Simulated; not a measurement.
**V_B-Se_P in BP (F-43m), charge 0**

How does the lattice of BP (F-43m) respond to V_B-Se_P at charge 0, and which states lie at the filling edge? The model is a cell of 54 host atoms with 1 site emptied and Se put on another atom's site.

Method: plane-wave PAW DFT, r2SCAN; relaxation and single points of a defect supercell.

**1. The structure**

The cell holds 53 atoms: 26 B, 26 P and 1 Se. Cell: a = 9.623 Å, b = 9.623 Å, c = 9.623 Å, α = 60.0°, β = 60.0°, γ = 60.0°. It derives from BP (space group F-43m). Nearest the centre at fractional (0.625, 0.292, 0.625): Se22 at 0.98 Å, P24 at 2.47 Å, P40 at 2.47 Å, P28 at 2.47 Å, B41 at 2.47 Å, B45 at 2.47 Å, B29 at 2.47 Å, B5 at 3.35 Å.

Known beforehand: the electronic dielectric constant, 9.31, and the static one, 9.42, computed on the host (DFPT, PBEsol, on the r2SCAN cell), and a cell off the functional's own equilibrium shifts the ionic part.

The cell's shortest repeat is 9.6 Å.

The run is spin-polarised, with the moment locked to 2 μB.

**2. Relaxation, r2SCAN**

Each atom starts 0.05 Å or so off its site in a random direction: a symmetric start keeps its symmetry, and would miss off-centre moves and Jahn–Teller distortions. Forces are taken on a 2×2×2 shifted mesh. The moment is locked at 2 μB to get this spin state; other moments, where tried, are runs of their own.

q0_M2.relax/input.yaml

```yaml
crystal:
  lattice:
    - [0.0, 6.80455623, 6.80455623]
    - [6.80455623, 0.0, 6.80455623]
    - [6.80455623, 6.80455623, 0.0]
  atoms:
    - { symbol: B, position: [0.0, 0.0, 0.0] }
    - { symbol: P, position: [0.25, 0.25, 0.25] }
    - { symbol: B, position: [0.0, 0.0, 0.33333333] }
    - { symbol: P, position: [0.25, 0.25, 0.58333333] }
    - { symbol: B, position: [0.0, 0.0, 0.66666667] }
    - { symbol: P, position: [0.25, 0.25, 0.91666667] }
    - { symbol: B, position: [0.0, 0.33333333, 0.0] }
    - { symbol: P, position: [0.25, 0.58333333, 0.25] }
    - { symbol: B, position: [0.0, 0.33333333, 0.33333333] }
    - { symbol: P, position: [0.25, 0.58333333, 0.58333333] }
    - { symbol: B, position: [0.0, 0.33333333, 0.66666667] }
    - { symbol: P, position: [0.25, 0.58333333, 0.91666667] }
    - { symbol: B, position: [0.0, 0.66666667, 0.0] }
    - { symbol: P, position: [0.25, 0.91666667, 0.25] }
    - { symbol: B, position: [0.0, 0.66666667, 0.33333333] }
    - { symbol: P, position: [0.25, 0.91666667, 0.58333333] }
    - { symbol: B, position: [0.0, 0.66666667, 0.66666667] }
    - { symbol: P, position: [0.25, 0.91666667, 0.91666667] }
    - { symbol: B, position: [0.33333333, 0.0, 0.0] }
    - { symbol: P, position: [0.58333333, 0.25, 0.25] }
    - { symbol: B, position: [0.33333333, 0.0, 0.33333333] }
    - { symbol: Se, position: [0.58333333, 0.25, 0.58333333] }
    - { symbol: B, position: [0.33333333, 0.0, 0.66666667] }
    - { symbol: P, position: [0.58333333, 0.25, 0.91666667] }
    - { symbol: B, position: [0.33333333, 0.33333333, 0.0] }
    - { symbol: P, position: [0.58333333, 0.58333333, 0.25] }
    - { symbol: B, position: [0.33333333, 0.33333333, 0.33333333] }
    - { symbol: P, position: [0.58333333, 0.58333333, 0.58333333] }
    - { symbol: B, position: [0.33333333, 0.33333333, 0.66666667] }
    - { symbol: P, position: [0.58333333, 0.58333333, 0.91666667] }
    - { symbol: B, position: [0.33333333, 0.66666667, 0.0] }
    - { symbol: P, position: [0.58333333, 0.91666667, 0.25] }
    - { symbol: B, position: [0.33333333, 0.66666667, 0.33333333] }
    - { symbol: P, position: [0.58333333, 0.91666667, 0.58333333] }
    - { symbol: B, position: [0.33333333, 0.66666667, 0.66666667] }
    - { symbol: P, position: [0.58333333, 0.91666667, 0.91666667] }
    - { symbol: B, position: [0.66666667, 0.0, 0.0] }
    - { symbol: P, position: [0.91666667, 0.25, 0.25] }
    - { symbol: B, position: [0.66666667, 0.0, 0.33333333] }
    - { symbol: P, position: [0.91666667, 0.25, 0.58333333] }
    - { symbol: B, position: [0.66666667, 0.0, 0.66666667] }
    - { symbol: P, position: [0.91666667, 0.25, 0.91666667] }
    - { symbol: B, position: [0.66666667, 0.33333333, 0.0] }
    - { symbol: P, position: [0.91666667, 0.58333333, 0.25] }
    - { symbol: B, position: [0.66666667, 0.33333333, 0.33333333] }
    - { symbol: P, position: [0.91666667, 0.58333333, 0.58333333] }
    - { symbol: P, position: [0.91666667, 0.58333333, 0.91666667] }
    - { symbol: B, position: [0.66666667, 0.66666667, 0.0] }
    - { symbol: P, position: [0.91666667, 0.91666667, 0.25] }
    - { symbol: B, position: [0.66666667, 0.66666667, 0.33333333] }
    - { symbol: P, position: [0.91666667, 0.91666667, 0.58333333] }
    - { symbol: B, position: [0.66666667, 0.66666667, 0.66666667] }
    - { symbol: P, position: [0.91666667, 0.91666667, 0.91666667] }
  host:
    repeats: [3, 3, 3]
    atoms:
      - { symbol: B, position: [0.0, 0.0, 0.0] }
      - { symbol: P, position: [0.75, 0.75, 0.75] }
basis:
  ecutwfc: 500
  xc_grid: 2
hamiltonian:
  xc: r2scan
  pseudopotentials: { kind: paw, paw: { folder: soft_1 } }
kpoints:
  mp_grid: { grid: [2, 2, 2], shift: [0.5, 0.5, 0.5] }
magnetization:
  spin_polarized: true
  initial_magnetization: 2
  spin_locking: { lock_magnetization: hard }
scf:
  occupations: { method: fixed }
  max_iter: 80
output:
  forces: true
  charged_corrections:
    epsilon: 9.31
    static_epsilon: 9.42
    defect_position: [0.625, 0.291667, 0.625]
relax:
  f_tol: 0.02
  max_steps: 80
  random_displacement: { amplitude: 0.05, seed: 3712 }
checkpoint:
  write: "../q0_M2.relax.run"
  compress: false
  write_wavefunctions: true
  write_every: 100000
```

On the command line:

```sh
$ dft run input.yaml --threads 4 --pin off --max-ram 7536MiB --backend cpu --events-out ev --progress --plain --runs-dir out
```

Numbers of over 12 decimals in the logs are rounded to 6 here.

Output:

```text
[... repeated set-up lines and file paths are left out, and long positions are rounded to six places ...]
Warning: This run holds its total moment fixed (magnetization.spin_locking.lock_magnetization: hard) and mixes its density by anderson or broyden (scf.mixing.algorithm, typed or taken by auto). [...]
Engine: dft, aarch64-unknown-linux-gnu
Pseudopotentials: kind: paw
Pseudopotential: B, paw, valence charge 3, recommended cutoff 500 eV (meta_gga), soft_1/B.paw
Pseudopotential: P, paw, valence charge 5, recommended cutoff 500 eV (meta_gga), soft_1/P.paw
Pseudopotential: Se, paw, valence charge 16, recommended cutoff 500 eV (meta_gga), soft_1/Se.paw
Functional definition: r2SCAN
  parameter k0 = 0.174
  parameter k1 = 0.065
  parameter a1 = 4.9479
  exchange = r2scan_x(k0 = k0, k1 = k1, a1 = a1)
  correlation = r2scan_c
Crystal: 53 atoms, lattice volume = 630.129 Å³
Basis set: ecut = 500 eV, 16049 PW (Γ), exchange–correlation on 144×144×144 points (8 copies of the dense FFT grid, shifted against one another)
Bands: 166, of which v1, the nominal top of the filled ones, is band 112 counted from 1 (111 counted from 0)
Symmetry: 1 space group operations
k-points: 4 of 8 (time reversal used)
Non-local potential: B, projectors of the file, l = 0: 2, l = 1: 2, l = 2: 1
Non-local potential: P, projectors of the file, l = 0: 2, l = 1: 2, l = 2: 1
Non-local potential: Se, projectors of the file, l = 0: 2, l = 1: 2, l = 2: 3, l = 3: 1
PAW form: soft (Blöchl's): semilocal exchange-correlation on the pseudo side does not see the compensation charge
PAW frozen core: B, regenerated for the run's functional (the file was generated under x = pbe(κ = 0.804, μ = 0.219515), c = pbe(β = 0.066725))
PAW frozen core: P, regenerated for the run's functional (the file was generated under x = pbe(κ = 0.804, μ = 0.219515), c = pbe(β = 0.066725))
PAW frozen core: Se, regenerated for the run's functional (the file was generated under x = pbe(κ = 0.804, μ = 0.219515), c = pbe(β = 0.066725))
PAW one-centre angular grid: B, 302 points (default); XC on 223 of its mesh's 2233 points in the sphere
PAW one-centre angular grid: P, 302 points (default); XC on 160 Gauss nodes
PAW one-centre angular grid: Se, 590 points (default); XC on 160 Gauss nodes
Initial density: superposition of atomic densities (chi_scale 0.1, normalization cell, long waves kept (reshape's long-wave potential 0.22 eV rms))
Starting moments: Σ|m| = 2 μB on 53 of 53 sites
Initial wavefunctions: pseudopotential atomic-orbital guess
Functional: x = r2scan, c = r2scan; τ floored in thin density (d = 2e-4 eV/Å³)
SCF iter   1: F=—  HF=-29319.381232 eV  |F-HF|=—  |Δ(HF+E_count)|=         —  Δρ=4.33e-2 (↑4.24e-2 ↓4.33e-2)  dr2=5.98e1  dr2_τ=1.40e0  dr2_m=1.17e-1  M=2.000 μB ∫|m|=2.008 μB  β_m=1.20  ethr=3.10e-3  ⟨swp⟩=5.9  Hψ=4698  notcnv=0  defer=390
preconditioner: auto → Resta (q_TF=auto, 2.296 Å⁻¹)  ε∞=4.5  [insulator: Δε(μ)=0.165 eV  Ē_g=11.645 eV  n_scr=136 (ndim 8)  ℏωp=21.6 eV  f_vac=0.000  ε∞_Penn≈4.5]
spin=Collinear: Resta preconditioning applied to the charge; magnetization (m = ρ↑ − ρ↓) channel mixes plain (no charge-response kernel on spin).
SCF iter   2: F=—  HF=-29311.362057 eV  |F-HF|=—  |Δ(HF+E_count)|=    8.02e0  Δρ=2.93e-2 (↑2.93e-2 ↓2.92e-2)  dr2=2.51e1  dr2_τ=4.60e-2  dr2_m=5.80e-3  M=2.000 μB ∫|m|=2.070 μB  β_m=1.20  ethr=3.10e-3  ⟨swp⟩=3.0  Hψ=2251  notcnv=0  defer=410  κ⁻¹=1.0e0(r=1)
SCF iter   3: F=—  HF=-29307.336474 eV  |F-HF|=—  |Δ(HF+E_count)|=    4.03e0  Δρ=1.11e-2 (↑1.07e-2 ↓1.11e-2)  dr2=2.74e0  dr2_τ=1.03e-2  dr2_m=3.18e-3  M=2.000 μB ∫|m|=2.124 μB  β_m=1.20  ethr=3.10e-3  ⟨swp⟩=3.6  Hψ=2115  notcnv=0  defer=407  κ⁻¹=5.2e-2(r=2)
SCF iter   4: F=—  HF=-29307.230202 eV  |F-HF|=—  |Δ(HF+E_count)|=   1.06e-1  Δρ=5.86e-3 (↑5.85e-3 ↓5.86e-3)  dr2=8.86e-1  dr2_τ=2.59e-3  dr2_m=3.90e-4  M=2.000 μB ∫|m|=2.118 μB  β_m=1.20  ethr=1.22e-3  ⟨swp⟩=2.1  Hψ=1513  notcnv=0  defer=414  κ⁻¹=7.7e-3(r=3)
SCF iter   5: F=—  HF=-29307.201943 eV  |F-HF|=—  |Δ(HF+E_count)|=   2.83e-2  Δρ=1.18e-3 (↑1.17e-3 ↓1.18e-3)  dr2=2.50e-2  dr2_τ=4.79e-4  dr2_m=8.93e-4  M=2.000 μB ∫|m|=2.104 μB  β_m=1.20  ethr=3.95e-4  ⟨swp⟩=3.0  Hψ=1879  notcnv=0  defer=416  κ⁻¹=3.5e-4(r=4)
SCF iter   6: F=—  HF=-29307.204572 eV  |F-HF|=—  |Δ(HF+E_count)|=   2.63e-3  Δρ=7.78e-4 (↑7.78e-4 ↓7.70e-4)  dr2=1.09e-2  dr2_τ=1.43e-4  dr2_m=3.61e-5  M=2.000 μB ∫|m|=2.103 μB  β_m=1.20  ethr=1.11e-5  ⟨swp⟩=3.0  Hψ=1896  notcnv=0  defer=416  κ⁻¹=1.7e-4(r=5)
SCF iter   7: F=—  HF=-29307.207595 eV  |F-HF|=—  |Δ(HF+E_count)|=   3.02e-3  Δρ=3.52e-4 (↑3.52e-4 ↓3.47e-4)  dr2=1.43e-3  dr2_τ=3.57e-5  dr2_m=4.83e-5  M=2.000 μB ∫|m|=2.101 μB  β_m=1.20  ethr=4.85e-6  ⟨swp⟩=2.9  Hψ=1875  notcnv=0  defer=416  κ⁻¹=3.0e-5(r=6)
SCF iter   8: F=—  HF=-29307.208248 eV  |F-HF|=—  |Δ(HF+E_count)|=   6.53e-4  Δρ=1.67e-4 (↑1.67e-4 ↓1.64e-4)  dr2=3.95e-4  dr2_τ=6.07e-6  dr2_m=3.15e-6  M=2.000 μB ∫|m|=2.100 μB  β_m=1.20  ethr=6.37e-7  ⟨swp⟩=2.4  Hψ=2243  notcnv=0  defer=416  κ⁻¹=6.5e-6(r=7)
SCF iter   9: F=—  HF=-29307.208392 eV  |F-HF|=—  |Δ(HF+E_count)|=   1.44e-4  Δρ=6.45e-5 (↑6.19e-5 ↓6.45e-5)  dr2=5.81e-5  dr2_τ=5.39e-7  dr2_m=2.86e-6  M=2.000 μB ∫|m|=2.101 μB  β_m=1.20  ethr=1.76e-7  ⟨swp⟩=2.2  Hψ=1852  notcnv=0  defer=416  κ⁻¹=1.8e-6(r=8)
SCF iter  10: F=—  HF=-29307.208429 eV  |F-HF|=—  |Δ(HF+E_count)|=   3.67e-5  Δρ=2.33e-5 (↑2.31e-5 ↓2.33e-5)  dr2=9.41e-6  dr2_τ=7.91e-8  dr2_m=3.24e-7  M=2.000 μB ∫|m|=2.101 μB  β_m=1.20  ethr=4.46e-9  ⟨swp⟩=3.0  Hψ=4408  notcnv=0  κ⁻¹=6.5e-7(r=8)
SCF iter  11: F=-29307.208430 eV  HF=-29307.208431 eV  |F-HF|=9.73e-7  |Δ(HF+E_count)|=   2.02e-6  Δρ=1.12e-5 (↑1.12e-5 ↓1.11e-5)  dr2=2.44e-6  dr2_τ=4.08e-8  dr2_m=3.53e-8  M=2.000 μB ∫|m|=2.100 μB  ethr=4.20e-9  ⟨swp⟩=4.0  Hψ=3310  notcnv=0
SCF 1 converged in 11 iterations: F = -29307.208430 eV  dr2 = 2.44e-6
  greatest PAW one-centre occupation: 1.000 electrons in one spin orbital (limit 2), on the Se atom at site 21 (counted from 0), in its partial waves of l = 2
relax step   1: F+E_penalty+E_count = -29307.20842981 eV  Δ(F+E_penalty+E_count) = +0.000e0 eV  max|allowed force component| = 1.900e0 eV/Å  Δτ_max = 0.0000 Å  (11 SCF iters, dr2 threshold 1.00e-5 eV, accepted)
[... the SCF cycles and remarks between the steps are left out from here to the last step ...]
relax step   2: F+E_penalty+E_count = -29308.42039652 eV  Δ(F+E_penalty+E_count) = -1.212e0 eV  max|allowed force component| = 8.890e-1 eV/Å  Δτ_max = 0.0836 Å  (7 SCF iters, dr2 threshold 1.00e-4 eV, accepted)
relax step   3: F+E_penalty+E_count = -29308.67979625 eV  Δ(F+E_penalty+E_count) = -2.594e-1 eV  max|allowed force component| = 3.083e-2 eV/Å  Δτ_max = 0.0400 Å  (7 SCF iters, dr2 threshold 4.94e-5 eV, accepted)
relax step   4: F+E_penalty+E_count = -29308.67979931 eV  Δ(F+E_penalty+E_count) = -3.062e-6 eV  max|allowed force component| = 3.156e-2 eV/Å  Δτ_max = 0.0000 Å  (6 SCF iters, accepted)
SCF iter   1: F=—  HF=-29308.680484 eV  |F-HF|=—  |Δ(HF+E_count)|=         —  Δρ=1.39e-4 (↑1.39e-4 ↓1.23e-4)  dr2=4.31e-4  dr2_τ=3.57e-5  dr2_m=4.25e-6  M=2.000 μB ∫|m|=2.112 μB  β_m=1.20  ethr=2.27e-6  ⟨swp⟩=5.0  Hψ=2637  notcnv=0  defer=415
SCF iter   2: F=—  HF=-29308.680554 eV  |F-HF|=—  |Δ(HF+E_count)|=   7.00e-5  Δρ=8.97e-5 (↑8.82e-5 ↓8.97e-5)  dr2=1.88e-4  dr2_τ=2.29e-7  dr2_m=1.83e-7  M=2.000 μB ∫|m|=2.112 μB  β_m=1.20  ethr=1.92e-7  ⟨swp⟩=2.0  Hψ=2246  notcnv=0  defer=415  κ⁻¹=1.0e0(r=1)
SCF iter   3: F=—  HF=-29308.680521 eV  |F-HF|=—  |Δ(HF+E_count)|=   3.28e-5  Δρ=3.58e-5 (↑3.58e-5 ↓3.54e-5)  dr2=2.28e-5  dr2_τ=5.39e-8  dr2_m=1.52e-7  M=2.000 μB ∫|m|=2.112 μB  β_m=1.20  ethr=8.40e-8  ⟨swp⟩=2.0  Hψ=1857  notcnv=0  defer=413  κ⁻¹=1.4e-1(r=2)
SCF iter   4: F=—  HF=-29308.680317 eV  |F-HF|=—  |Δ(HF+E_count)|=   2.04e-4  Δρ=1.71e-5 (↑1.71e-5 ↓1.64e-5)  dr2=4.81e-6  dr2_τ=9.02e-9  dr2_m=3.35e-8  M=2.000 μB ∫|m|=2.112 μB  β_m=1.20  ethr=1.02e-8  ⟨swp⟩=2.0  Hψ=1857  notcnv=0  defer=412  κ⁻¹=6.7e-3(r=3)
SCF iter   5: F=—  HF=-29308.680318 eV  |F-HF|=—  |Δ(HF+E_count)|=   1.54e-6  Δρ=9.00e-6 (↑7.25e-6 ↓9.00e-6)  dr2=8.78e-7  dr2_τ=2.47e-9  dr2_m=3.08e-8  M=2.000 μB ∫|m|=2.112 μB  β_m=1.20  ethr=2.15e-9  ⟨swp⟩=2.0  Hψ=1841  notcnv=0  defer=412  κ⁻¹=2.9e-3(r=4)
SCF iter   6: F=—  HF=-29308.680319 eV  |F-HF|=—  |Δ(HF+E_count)|=   4.20e-7  Δρ=4.18e-6 (↑4.18e-6 ↓3.72e-6)  dr2=2.08e-7  dr2_τ=8.44e-10  dr2_m=7.68e-9  M=2.000 μB ∫|m|=2.112 μB  β_m=1.20  ethr=3.92e-10  ⟨swp⟩=2.0  Hψ=1849  notcnv=0  defer=412  κ⁻¹=8.8e-4(r=5)
SCF iter   7: F=-29308.680319 eV  HF=-29308.680319 eV  |F-HF|=2.55e-8  |Δ(HF+E_count)|=   4.91e-8  Δρ=2.48e-6 (↑2.18e-6 ↓2.48e-6)  dr2=9.91e-8  dr2_τ=1.73e-10  dr2_m=5.40e-10  M=2.000 μB ∫|m|=2.112 μB  ethr=4.46e-11  ⟨swp⟩=5.0  Hψ=3618  notcnv=0
SCF 5 converged in 7 iterations: F = -29308.680319 eV  dr2 = 9.91e-8
relax step   5: F+E_penalty+E_count = -29308.68031853 eV  Δ(F+E_penalty+E_count) = -5.192e-4 eV  max|allowed force component| = 1.214e-2 eV/Å  Δτ_max = 0.0060 Å  (7 SCF iters, accepted)
NSCF: frozen V_eff on 4 k-points
the band table was solved once a step of the walk had ended and its energy, with any forces and stress, was formed, with the checks that follow a solve (7913 applications of the Hamiltonian). They found nothing against the state; [...]
iter 1 solved again at ethr=4.42e-11 eV; its pass at ethr=3.10e-3 eV (dr2=9.91e-8 eV) is discarded
SCF iter   1: F=—  HF=-29308.680319 eV  |F-HF|=—  |Δ(HF+E_count)|=         —  Δρ=2.48e-6 (↑2.18e-6 ↓2.48e-6)  dr2=9.91e-8  dr2_τ=1.73e-10  dr2_m=5.44e-10  M=2.000 μB ∫|m|=2.112 μB  β_m=1.20  ethr=4.42e-11  ⟨swp⟩=1.0  Hψ=3688  notcnv=0
SCF iter   2: F=-29308.680319 eV  HF=-29308.680319 eV  |F-HF|=8.25e-9  |Δ(HF+E_count)|=   1.20e-9  Δρ=1.66e-6 (↑1.66e-6 ↓1.66e-6)  dr2=5.10e-8  dr2_τ=9.07e-11  dr2_m=4.06e-11  M=2.000 μB ∫|m|=2.112 μB  ethr=4.42e-11  ⟨swp⟩=3.5  Hψ=3172  notcnv=0
SCF 6 converged in 2 iterations: F = -29308.680319 eV  dr2 = 5.10e-8
NSCF: frozen V_eff on 4 k-points
the band table was solved once a step of the walk had ended and its energy, with any forces and stress, was formed, with the checks that follow a solve (5020 applications of the Hamiltonian). They found nothing against the state; [...]
SCF converged after 2 iterations
Stability not checked: this state was not tested for a lower state beside it, because the mixer in use, unlike msr1, does not test its closes by its own steps (another_mixer; see scf.mixing.algorithm and scf.lower_state_search)
Magnetization: 2.0000 μB (113.0000 up, 111.0000 down)
Absolute magnetization: 2.1145 μB (∫|ρ↑−ρ↓|, with the PAW one-centre terms)
Spin contamination: 0.0109 ħ² per cell (⟨S²⟩ above its minimum at these occupations)
Per-site moments (μB) at R_I (Å): [(-2.530022892513665e-5, 0.809893), (0.029686, 0.810113), (0.000631653, 0.810153), [... 50 left out ...]
Free energy (F): -29308.680319 eV
Harris-Foulkes:  -29308.680319 eV  (|F-HF|=8.25e-9)
Internal energy: -29308.680319 eV  (E = F + TS)
E sigma→0 (E₀):  -29308.680319 eV
Fermi energy:    9.506160 (↑ 9.626390, ↓ 8.839861) eV
--- Per-component energies (eV) ---
  E_band       = 102.684273
  E_kinetic    = 3248.022218
  E_local      = -4848.864183  (includes V_loc(G=0)·N_el)
  E_nonlocal   = 658.140942
  E_hartree    = 2154.023949
  E_xc         = -2719.259047
  E_vxc        = -2930.110262  (∫ρ·V_xc dr)
  E_paw        = -18928.149474  (= ΣΔE_a)
  E_vpaw       = -465.913257  (= ΣTr[D̂ρ^β])
  E_aug_tail   = 0.000003  (compensation charges beyond the density's cutoff)
  E_vtau       = 133.361099  (kinetic-family band-sum trace: ∫τ·v_τ [+ j·A + Jᵃ·Aᵃ] dr)
  E_ewald      = -8867.988571
  E_core_change = -4.606156  (= ΣΔE_core)
  E_smearing   = -0.000000  (= −TS)
  E_closure    = -0.000000  (closes the sum)
  Σ components = -29308.680319   (vs F -29308.680319, Δ=0.00e0)
--- Forces (eV/Å), atoms counted from 1 ---
  atom   1  B     -0.00071321    -0.00093482     0.00058804
  atom   2  P     -0.00041519     0.00067578    -0.00147851
  [... 2 atoms left out ...]
  atom   5  B      0.00047345    -0.00093039     0.00026430
  [... 16 atoms left out ...]
  atom  22  Se     0.00667593     0.00348043     0.00253867
  [... 1 atom left out ...]
  atom  24  P     -0.01049853    -0.01211915     0.00464377
  [... 3 atoms left out ...]
  atom  28  P     -0.00300884    -0.00542822    -0.00255593
  atom  29  B      0.00841256     0.00137254     0.00396004
  [... 7 atoms left out ...]
  atom  37  B     -0.00371200     0.00265637    -0.00293034
  [... 2 atoms left out ...]
  atom  40  P      0.00357924    -0.00356316    -0.00977189
  atom  41  B      0.00297155     0.01056869     0.00526465
  [... 3 atoms left out ...]
  atom  45  B      0.00311061     0.00261397     0.00836346
  [... 5 atoms left out ...]
  atom  51  P     -0.00008030    -0.00319013     0.00059943
  [... 2 atoms left out ...]
  max |Σ_I F_I| component: 1.08e-3 eV/Å
--- Band table (eV; the first three rows and the last of 8) ---
  k-point 0 ↑: bands = ["-40.1371", "-40.1371", "-40.0552", "-40.0552", [... 158 left out ...] "15.3092", "15.4550", "15.7608", "15.7609"]
  k-point 1 ↑: bands = ["-40.1371", "-40.1371", "-40.0552", "-40.0552", [... 158 left out ...] "15.5324", "15.6251", "15.6902", "15.7470"]
  [... further k-points left out ...]
--- Relaxed structure (5 steps of the walk, 5 accepted, 0 SCFs on fresh bases) ---
  F+E_penalty+E_count = -29308.68031853 eV   max|allowed force component| = 1.214e-2 eV/Å
  atoms:
    - { symbol: B, position: [-0.000359, 0.000508, -0.000232] }
    - { symbol: P, position: [0.249281, 0.250251, 0.249390] }
    [... 2 atoms left out ...]
    - { symbol: B, position: [-0.001614, 0.001811, 0.666856] }
    [... 16 atoms left out ...]
    - { symbol: Se, position: [0.586150, 0.253184, 0.586235] }
    [... 1 atom left out ...]
    - { symbol: P, position: [0.583876, 0.251059, 0.919101] }
    [... 3 atoms left out ...]
    - { symbol: P, position: [0.584071, 0.585713, 0.584178] }
    - { symbol: B, position: [0.324782, 0.334883, 0.667913] }
    [... 7 atoms left out ...]
    - { symbol: B, position: [0.666732, 0.001840, -0.001493] }
    [... 2 atoms left out ...]
    - { symbol: P, position: [0.918874, 0.251097, 0.583977] }
    - { symbol: B, position: [0.667761, -0.008139, 0.667901] }
    [... 3 atoms left out ...]
    - { symbol: B, position: [0.667792, 0.334896, 0.324888] }
    [... 5 atoms left out ...]
    - { symbol: P, position: [0.917018, 0.916611, 0.583122] }
    [... 2 atoms left out ...]
```

Elapsed: 5.8 min, on 4 threads of Arm Neoverse V1, shared host; peak memory 3.6 GiB; 23 min of CPU time.

Relaxation path:

```
step  energy less that of the first step (eV)  largest force component (eV/Å)
   1                                   0.0000                          1.9000
   2                                  -1.2120                          0.8890
   3                                  -1.4714                          0.0308
   4                                  -1.4714                          0.0316
   5                                  -1.4719                          0.0121
```

The atoms that moved most (Å, from the sites as typed, ahead of the random displacement, the mean shift of all atoms taken out):

```
atom      dx      dy      dz  length
Se22   0.041   0.042   0.041   0.071
 B41  -0.047   0.018  -0.048   0.070
 B45  -0.047  -0.047   0.019   0.069
 B29   0.019  -0.047  -0.047   0.069
 P24   0.023   0.023   0.011   0.035
 P40   0.011   0.022   0.023   0.034
 P28   0.022   0.013   0.022   0.033
 P34  -0.015  -0.008  -0.015   0.023
```

The largest force component ends at 0.0121 eV/Å, within the tolerance of 0.02 eV/Å. The energy fell by 1.47 eV, counted from the randomly displaced start.

Neighbours of the ideal centre at the end:

```
atom  distance (Å)
Se22         0.912
 P40         2.498
 P28         2.499
 P24         2.500
 B41         2.541
 B45         2.542
 B29         2.543
  B5         3.340
 B37         3.340
  B9         3.342
 B25         3.343
 B50         3.343
 B35         3.344
 P51         3.356
 P36         3.357
 P38         3.358
```

(Part 1 of 2 ends here.)

[Logs are printed without paths, hosts, clocks, repeated set-up lines and the standing remarks that a program may print on its own settings, such as how far it seeks lower states.]

[Hosts, paths, dates, database ids (printed as entryN), source tags and the programs' standing remarks are cut or masked in the printed files.]

[A defect's name tells the site on which it was built; relaxed atoms can leave that site.]

[For some hosts the program warned that the k-mesh of the response run may be too coarse for force constants and the static dielectric constant; such warnings are not shown here.]
